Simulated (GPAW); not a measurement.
## BeSe (F-43m): refractive index against wavelength

The refractive index of BeSe (F-43m) below the direct gap (4.70 eV on the mesh) is read from one computed spectrum, n = √(Re ε).

It takes space group F-43m (No. 216, cubic). The conventional cell has a = 5.070 Å, b = 5.070 Å, c = 5.070 Å, α = 90.00°, β = 90.00°, γ = 90.00°. Se on site c has 4 Be at 2.20 Å as nearest neighbours. Be on site a is surrounded by 4 Se at 2.20 Å.

Method: GPAW 26.7.0, PBE, RPA, k-mesh 16×16×16, local fields up to 50 eV, Lorentzian half width 0.05 eV.

Launch of the response step: `OMP_NUM_THREADS=1 python df.py`. The run took 41 s, its band step included, on 1 thread of Arm Neoverse V1 (shared host).

```tsv
wavelength (nm)	photon energy E (eV)	n
1064	1.165	2.4054
850	1.459	2.4224
700	1.771	2.4457
633	1.959	2.4624
532	2.331	2.5027
450	2.755	?
405	3.061	2.6179
```

In the single-oscillator model n² − 1 = E₀E_d/(E₀² − E²), so 1/(n² − 1) = E₀/E_d − E²/(E₀E_d) is linear in E².

Working, on the rows shown:

| x = E² (eV²) | y = 1/(n² − 1) |
| --- | --- |
| 1.35784 | 0.208945 |
| 2.12762 | 0.205422 |
| 3.13716 | 0.200745 |
| 3.83641 | 0.197495 |
| 5.43137 | 0.189987 |
| 9.37179 | 0.170841 |

Means: x̄ = 4.2104, ȳ = 0.19557. Σ(x − x̄)(y − ȳ) = -0.1994, Σ(x − x̄)² = 41.9. Slope = -0.1994 / 41.9 = -0.004759; intercept = ȳ − slope · x̄ = 0.21561. Turned back into n, the line misses the rows shown by at most 0.0013.

**Question.** Fill in the last column of the withheld row.

**Answer.** At x = 7.5912 the line gives y = 0.17948, that is 2.5635. The run gave 2.5628, so the interpolation is off by 0.00071, 0.3 % of the range in the table.

Refitted with all rows, the slope is -0.004753 and the intercept 0.2156. These give E₀ = √(intercept/−slope) = 6.74 eV and E_d = E₀/intercept = 31.2 eV; E₀ is 1.4 times the direct gap. The electronic limit at long wavelengths, without lattice vibrations, is n = √(1 + 1/intercept) = 2.375. The cell comes from an older database entry, whose edges can be off by a per cent or so. Excitons are left out; PBE gaps are as a rule too small. The values come from a sum over the points of one k-mesh and carry its error, which grows as the direct gap shrinks. The local-field cutoff holds few shells of reciprocal vectors for this small cell, so ε∞ can read a few per cent high. Spin-orbit coupling is left out.

[Logs are printed without paths, hosts, clocks, repeated set-up lines and the standing remarks that a program may print on its own settings, such as how far it seeks lower states.]
